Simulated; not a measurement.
In doubt: masses and optical values from hybrid runs of this build are listed as unsure, which bears on the screening that GW takes from such a start.

Rows from a G0W0 calculation on BaZnPF (P4/nmm) (G0W0 on HSE06, plane waves, PAW; PAW set soft_1; 4×4×2 mesh, 370 empty bands, screening to 100 eV, PAW set soft_1 files), in eV. Spin-orbit coupling is left out.

```tsv
row	Σx	Σc	Vxc	Z
A	-17.51	1.37	-15.91	0.78
B	-7.91	-3.50	-11.55	0.81
C	-8.49	-3.46	-12.20	0.81
```

Question: Which rows are filled states and which are empty ones, and how can one tell?

Filled: A. Empty: B and C. The sign of Σc tells: for a filled state bare exchange, which holds its interaction with itself, lies below Vxc (Σx − Vxc is -1.6 eV or lower here) and screening gives part back as a positive Σc. For an empty state Σx lies above Vxc (+3.6 eV or more) and the Coulomb hole leaves Σc negative.

Run time: 60 s on 1 × NVIDIA H100 80GB HBM3 (shared by up to 6 runs) with 2 threads of AMD EPYC 7R13 (Zen 3), shared host (G0W0, HSE06, BaZnPF, 8 atoms, k-mesh 4×4×2, cutoff 420 eV, 370 empty bands, screening cutoff 100 eV, contour deformation).

[Paths, hosts, dates, memory and timing lines, banners, echoed tables and standing remarks are left out of the program output.]

[Logs are printed without paths, hosts, clocks, repeated set-up lines and the standing remarks that a program may print on its own settings, such as how far it seeks lower states.]

[Runs of the session that timed out or met a known fault of the program may be left out.]

[Cells called generated may have been cut or substituted from an entry of the Crystallography Open Database or the Materials Project.]

[Hosts, paths, dates, database ids (printed as entryN), source tags and the programs' standing remarks are cut or masked in the printed files.]
